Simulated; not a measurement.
# V_Be-P_C (−1) in a 81-atom cell of Be2C (Fm-3m), part 2 of 2

One charge state (−1) of a complex in Be2C (Fm-3m), run in a cell of 81 host atoms with 1 site emptied and P put on another atom's site.

Plane-wave PAW DFT, PBE; relaxation and single points of a defect supercell at fixed charge in a uniform background.

So far: The structure; Relaxing the atoms, PBE.

## 3. Single point

Level of this step: plane-wave PAW DFT, PBE; single point of a charged defect supercell on the structure relaxed with PBE.

The relaxed structure is kept and the sampling changed to a 2×2×2 shifted mesh. This run also reports how far each state near the gap is spread.

The sampling is now a 2×2×2 shifted mesh.

Contents of qm1.point/input.yaml:

```yaml
crystal:
  checkpoint: "../qm1.relax.run"
  host: checkpoint
total_charge: -1
basis:
  ecutwfc: 420
  xc_grid: 2
hamiltonian:
  xc: pbe
kpoints:
  mp_grid: { grid: [2, 2, 2], shift: [0.5, 0.5, 0.5] }
scf:
  occupations: { method: fermi_dirac, width: 0.01 }
  max_iter: 60
output:
  forces: true
  eigenvalues: true
  charged_corrections:
    epsilon: 6.98
    static_epsilon: 14.93
    defect_position: [0.375, 0.541667, 0.375]
  eigenstates: { localisation: true }
  populations: true
  band_densities: [{ bands: [v1, v1] }, { bands: [c1, c1] }]
  write_density: true
  write_potential: true
  volumetric_format: npy
checkpoint:
  read: "../qm1.relax.run"
  write: "../qm1.point.run"
  compress: false
  write_wavefunctions: false
  write_every: 100000
```

Command:

```
dft run input.yaml --threads 2 --pin off --max-ram 3768MiB --backend cpu --events-out ev --progress --plain --runs-dir out
```

Numbers of over 12 decimals in the logs are rounded to 6 here.

The log of the run:

```text
[...]
Warning: the atoms were moved onto the symmetric positions of the space group found under crystal.symmetry.tolerance 1.0e-5 (fractional; [...]
Warning: at least one further symmetry operation maps every atom of the structure, as the run holds it, onto an atom to within 2.27e-5 (fractional), and is not used: no operation is sought that the atoms, as the run holds them, miss by more than 2.00e-5, [...]
Warning: crystal.symmetry: narrowed to the stabiliser of the k-point mesh — unitary ops 2 → 1; [...]
Warning: checkpoint.read: the run can stay near the saved state's solution: 70 site(s) moved relative to the saved geometry (max |Δs| = 6.637e-6 fractional); [...]
crystal.checkpoint: the structure is that of <dir>, a `relax` run, at its step 5: its result, under pbe at a charge of -1 e; 80 atoms read, 0 with a starting moment; crystal.structure_sha256 for this input is
[...]
Crystal: 80 atoms, lattice volume = 547.374 Å³
Basis set: ecut = 420 eV, 10777 PW (Γ), exchange–correlation on 128×128×128 points (8 copies of the dense FFT grid, shifted against one another)
Bands: 188, of which v1, the nominal top of the filled ones, is band 108 counted from 1 (107 counted from 0)
Symmetry: 1 space group operations
k-points: 4 of 8 (time reversal used)
[...]
iter 1 solved again at ethr=2.70e-4 eV; its pass at ethr=3.10e-3 eV (dr2=5.83e-1 eV) is discarded
[...]
SCF iter   7: F=-12202.827684 eV  HF=-12202.827684 eV  |F-HF|=5.51e-10  |Δ(HF+E_count)|=   1.73e-7  Δρ=1.21e-6  dr2=7.94e-9  ethr=4.63e-11  ⟨swp⟩=17.5  Hψ=6254  notcnv=0
SCF 1 converged in 7 iterations: F = -12202.827684 eV  dr2 = 7.94e-9
[...]
SCF converged after 7 iterations
Free energy (F): -12202.827684 eV
[...]
Internal energy: -12202.827684 eV  (E = F + TS)
E sigma→0 (E₀):  -12202.827684 eV
Fermi energy:    10.389118 eV
[...]
--- Forces (eV/Å), atoms counted from 1 ---
  atom   1  Be    -0.12297710    -0.11717676    -0.12281466
  atom   2  Be    -0.01204184     0.02194520    -0.01196814
  [... 7 atoms left out ...]
  atom  10  Be    -0.00011139    -0.00849311    -0.00033134
  [... 2 atoms left out ...]
  atom  13  Be    -0.00589328    -0.00397522    -0.00189883
  [... 9 atoms left out ...]
  atom  23  Be     0.00163770     0.00402508     0.01500808
  [... 13 atoms left out ...]
  atom  37  Be    -0.00244639    -0.00320967    -0.00558904
  [... 3 atoms left out ...]
  atom  41  C      0.24551899     0.33615817     0.24537766
  [... 2 atoms left out ...]
  atom  44  C     -0.32603054    -0.23770658     0.24009459
  [... 1 atom left out ...]
  atom  46  Be     0.01506513     0.00390195     0.00186492
  [... 2 atoms left out ...]
  atom  49  Be     0.00447000    -0.01100182     0.00457740
  atom  50  P     -0.21444424     0.21248491    -0.21397615
  [... 17 atoms left out ...]
  atom  68  C      0.24057496    -0.23805214    -0.32560175
  [... 12 atoms left out ...]
  max |Σ_I F_I| component: 1.31e-5 eV/Å
--- Charged-cell corrections in eV (Makov–Payne, q = -1.000 e, ε = 6.980 of the electrons, 14.930 with the ions) ---
[...]
E_corr1          = +0.364204  (monopole, q²α_M/2εL)
  F Makov-Payne    = n/a  (the rows are of the electrons' constant alone; dft place-levels tells what screens the charge)
[...]
--- Band table (eV) ---
[...]
[... further k-points left out ...]
--- Löwdin populations: 80 sites ---
  site symbol       q [e]
     0     Be      0.5445
     1     Be      0.5533
  [... 7 atoms left out ...]
     9     Be      0.5524
  [... 2 atoms left out ...]
    12     Be      0.5523
  [... 9 atoms left out ...]
    22     Be      0.5507
  [... 13 atoms left out ...]
    36     Be      0.5523
  [... 3 atoms left out ...]
    40      C      6.3291
  [... 2 atoms left out ...]
    43      C      6.3295
  [... 1 atom left out ...]
    45     Be      0.5507
  [... 2 atoms left out ...]
    48     Be      0.5507
    49      P      6.7329
  [... 17 atoms left out ...]
    67      C      6.3295
  [... 12 atoms left out ...]
  spilling = 0.075120 (of n_electrons = 216.000000)
--- Band densities, each state counted as filled ---
  window                                       electrons  max residual (eV)  cut levels
  bands: [v1, v1]                               2.000000             3.4e-9           0
  bands: [c1, c1]                               2.000000             2.3e-4           0
```

Wall time 68 s (2 threads of Arm Neoverse V1, shared host); peak memory 1.4 GiB.

In the SCF lines HF is the Harris–Foulkes energy and dr2 the Hartree energy of the density residual, in eV; the loop may stop once dr2 is under the threshold and the program's other checks hold. Hψ counts applications of the Hamiltonian.

Under PBE at a 2×2×2 shifted mesh the largest force component on this structure is 0.34 eV/Å, so it isn't at rest in these settings.

States next to the filling edge at the first k-point, on the run's own zero (eigenstates.tsv). The participation number counts the atoms that a state is spread over, of 80; bands count from 0.

| spin | band | energy (eV) | occupation | participation | largest share on | share |
| --- | --- | --- | --- | --- | --- | --- |
| both | 102 | 8.335 | 2.00 | 37.5 | C41 | 0.07 |
| both | 103 | 8.621 | 2.00 | 43.8 | C44 | 0.05 |
| both | 104 | 8.682 | 2.00 | 37.4 | P50 | 0.08 |
| both | 105 | 8.768 | 2.00 | 38.8 | C41 | 0.08 |
| both | 106 | 9.489 | 2.00 | 43.9 | C44 | 0.05 |
| both | 107 | 9.513 | 2.00 | 39.9 | P50 | 0.07 |
| both | 108 | 11.857 | 0.00 | 77.1 | Be10 | 0.02 |
| both | 109 | 11.883 | 0.00 | 77.7 | C27 | 0.02 |
| both | 110 | 11.896 | 0.00 | 77.4 | C3 | 0.02 |
| both | 111 | 12.835 | 0.00 | 70.3 | P50 | 0.03 |
| both | 112 | 12.862 | 0.00 | 71.1 | P50 | 0.04 |

Under PBE at the first k-point of a 2×2×2 shifted mesh, the highest filled state is spread over 40 of 80 atoms, and the lowest empty one, 2.34 eV above it, is spread over 77 of 80 atoms.

Löwdin populations of the atoms near the centre, and their excess over far atoms of the same element, which can also hold differences between inequivalent host sites (the log counts sites from 0):

| atom | distance from the centre (Å) | electrons | excess |
| --- | --- | --- | --- |
| P50 | 0.82 | 6.733 | - |
| Be13 | 1.93 | 0.552 | 0.000 |
| Be37 | 1.94 | 0.552 | 0.000 |
| Be10 | 1.94 | 0.552 | 0.000 |
| C44 | 2.48 | 6.330 | 0.031 |
| Be49 | 2.48 | 0.551 | -0.001 |
| Be23 | 2.48 | 0.551 | -0.002 |
| C68 | 2.49 | 6.329 | 0.031 |

Smooth density of the highest filled band in the bc plane at fractional x = 0.375, through the centre, with atoms of Be and C and P within 0.45 Å of it.

Ten steps, logarithmic in the rise over the least value, from '0' (0.01 × 1e-2 Å⁻³) to '9' (4.47 × 1e-2 Å⁻³), each cell a mean:
```
98641257886421468864214578
89752024787631146786421246
78753112466641013566420014
46643443245431111345421102
24435666312223443123223331
11146788510124665310235664
20036799721124688510145787
52113578865423589722124789
86421246998631357875312478
77642125798741135787520246
56542123566542212566531013
34432112344334442245422211
13322321111146775223334431
11135554100257987411246764
12236777300258998412146887
54435789632147998445425899
87643578875325787677643589
78753346787523566788763246
56652123566531234678764113
34431111245431122467653111
12222343223322332245433443
20024566410124565212246775
30014678620025677410257898
53312579832114689611146899
```
Columns run along b (9.2 Å), rows up along c (9.2 Å). Atoms in or near the plane, at fractional coordinates: Be at (0.08, 0.08), C at (0.00, 0.00), Be at (0.09, 0.41), C at (0.00, 0.33), Be at (0.09, 0.75), C at (0.00, 0.66), Be at (0.41, 0.08), C at (0.33, 0.00), C at (0.33, 0.33), Be at (0.41, 0.75), C at (0.33, 0.68), Be at (0.75, 0.06), C at (0.67, 0.00), Be at (0.75, 0.42) and more.

Smooth density of the lowest empty band in the bc plane at fractional x = 0.375, through the centre, with atoms of Be and C and P within 0.45 Å of it.

Ten steps, logarithmic in the rise over the least value, from '0' (0.01 × 1e-2 Å⁻³) to '9' (1.00 × 1e-2 Å⁻³), each cell a mean:
```
98778779998666689998777689
88778888888777778987788777
55678887666677877766788876
43467887634667777544678876
55556777644666777655677776
55654567644665677755666777
86555467765553589864554688
98566677887665689986564689
99767777888776689987677679
88778887677777778887788777
66679997534677776656789876
43578998631356776534789886
54578888641136777544678876
54567787631135788755556676
75444577742025889975434788
98654467875325787897544799
99766567887655788798765689
88767777788776788888777678
66667776666777777667777776
43567877534678776534677776
55567777644677776545667776
54555677644666677645556777
74454479874553689864544788
87566579997553589986665689
```
Columns run along b (9.2 Å), rows up along c (9.2 Å). Atoms in or near the plane, at fractional coordinates: Be at (0.08, 0.08), C at (0.00, 0.00), Be at (0.09, 0.41), C at (0.00, 0.33), Be at (0.09, 0.75), C at (0.00, 0.66), Be at (0.41, 0.08), C at (0.33, 0.00), C at (0.33, 0.33), Be at (0.41, 0.75), C at (0.33, 0.68), Be at (0.75, 0.06), C at (0.67, 0.00), Be at (0.75, 0.42) and more.

Electrostatic potential energy in the bc plane at fractional x = 0.375, through the centre, with atoms of Be and C and P within 0.45 Å of it. With pseudopotentials it is smooth inside the atoms' cores, unlike the true potential.

Ten even steps from '_' (-42 eV) to '@' (11 eV), each cell a mean:
```
__++%%@@@@@@%%==__..##@@@@@@@@##::__--%%@@%%@@@@**..
==**%%@@@@@@@@%%**++##@@@@@@@@@@##==++%%@@@@@@@@@@##
%%%%@@@@@@@@@@@@@@%%%%@@@@@@@@@@@@%%%%%%@@@@@@@@@@@@
%%####%%@@@@@@@@@@####%%@@@@@@@@@@%%####%%@@@@@@@@@@
%%++--++%%@@@@@@%%**====##@@@@@@@@%%**==++##@@@@@@@@
%%++::::**%%%%%%%%##==::==%%@@@@%%%%**--::++%%@@@@@@
####++==**%%##==++####++++%%%%##++**%%**==++%%%%**++
::##%%##%%%%##::__==%%%%%%%%%%**....++%%%%##%%%%==__
__++%%@@@@@@@@**::--##@@@@@@@@%%--__--%%@@@@@@@@**..
==**%%@@@@@@@@@@%%##%%@@@@@@@@@@%%++++%%@@@@@@@@@@##
%%%%@@@@@@%%%%@@@@@@@@@@@@@@@@@@@@@@%%%%@@@@@@@@@@@@
%%##%%%%@@%%%%@@@@@@@@@@@@@@@@@@@@@@######%%@@@@@@@@
%%++--++%%@@@@@@@@@@@@@@@@@@@@@@@@%%**====##@@@@@@@@
%%++::::**@@@@@@@@@@@@@@@@@@##**##%%##==--==%%@@@@@@
####++--++%%%%##%%@@@@@@@@@@++....==####****%%%%**++
::##%%####%%##::::##@@@@@@@@**..____==%%%%%%%%%%==__
__++%%@@@@@@%%--__--%%@@@@@@%%--____..**@@@@@@@@**..
==**%%@@@@@@@@%%====%%@@@@@@@@%%==::--**@@@@@@@@@@##
%%%%@@@@@@@@@@@@%%%%%%@@@@@@@@@@%%####%%@@@@@@@@@@@@
%%####%%@@@@@@@@@@####%%@@@@@@@@@@%%%%%%%%@@@@@@@@@@
##++==**%%@@@@@@%%**====##@@@@@@@@%%##++**%%@@@@@@@@
%%++::--**@@@@@@@@##==::==%%@@@@@@@@##----**%%@@@@@@
####++==**%%##++**%%##==++##%%##**##%%++--==%%%%**++
::##%%##%%%%##..__==%%%%%%%%%%++....**%%####%%%%--__
```
Columns run along b (9.2 Å; values clipped at the 3rd and 97th percentile), rows up along c (9.2 Å). Atoms in or near the plane, at fractional coordinates: Be at (0.08, 0.08), C at (0.00, 0.00), Be at (0.09, 0.41), C at (0.00, 0.33), Be at (0.09, 0.75), C at (0.00, 0.66), Be at (0.41, 0.08), C at (0.33, 0.00), C at (0.33, 0.33), Be at (0.41, 0.75), C at (0.33, 0.68), Be at (0.75, 0.06), C at (0.67, 0.00), Be at (0.75, 0.42) and more.

From the caveats of place-levels on the PBE run of this state at a 2×2×2 shifted mesh, each cut to its opening words:

- charge −1: how wide its charge is, is not read beside other atoms or cores, and a band state would take no correction
- charge −1: the host's ions (past the first shell or, of a walk that freed a part, those that it held) aren't shown at rest: they stand up to 0.183 Å off their sites, 2.17 [...]

## 4. Outcome

| Item | Value |
| --- | --- |
| charge | −1 |
| total moment | none, the run has no spin polarisation |
| energy gained in the first finished relaxation of this state as set up | 4.17 eV, from the randomly displaced start |
| largest displacement from the ideal sites | 0.19 Å |
| atoms nearest to the centre | P 0.82, Be 1.93, Be 1.94, Be 1.94, C 2.48, Be 2.48, Be 2.48, C 2.49, C 2.49, Be 2.49 Å |
| correction by place-levels, image charge and alignment (PBE) | 0.15 eV |
| highest filled state at the first k-point | spread over 40 of 80 atoms |
| lowest empty state at the first k-point | 2.34 eV above it, spread over 77 of 80 atoms |

In words: At charge −1 the cell relaxes by 4.17 eV from its start (a figure that depends in part on that start) in its first finished relaxation; after the last one (PBE) atoms stand up to 0.19 Å from the ideal sites; at the first k-point the highest filled state is spread over 40 of 80 atoms and the lowest empty one lies 2.34 eV above it. place-levels (PBE) holds charge −1 at 0 μB (lowest) and 2 μB (2.13 eV over the lowest), and puts (0/−1) at 0.00 eV (with band filling) and (−1/−2) at 1.30 eV (with band filling) above the valence top, with a gap of 1.17 eV. The energy fell by 4.174 eV from the randomly displaced start; against the sites as typed, Be13 ends farthest off, by 0.19 Å, once the mean shift is taken out. Limits: PBE makes the gap too small and tends to spread out bound carriers; force components of up to 0.34 eV/Å remain in a run at the final settings.

[Logs are printed without paths, hosts, clocks, repeated set-up lines and the standing remarks that a program may print on its own settings, such as how far it seeks lower states.]

[Hosts, paths, dates, database ids (printed as entryN), source tags and the programs' standing remarks are cut or masked in the printed files.]

[A defect's name tells the site on which it was built; relaxed atoms can leave that site.]

[For some hosts the program warned that the k-mesh of the response run may be too coarse for force constants and the static dielectric constant; such warnings are not shown here.]
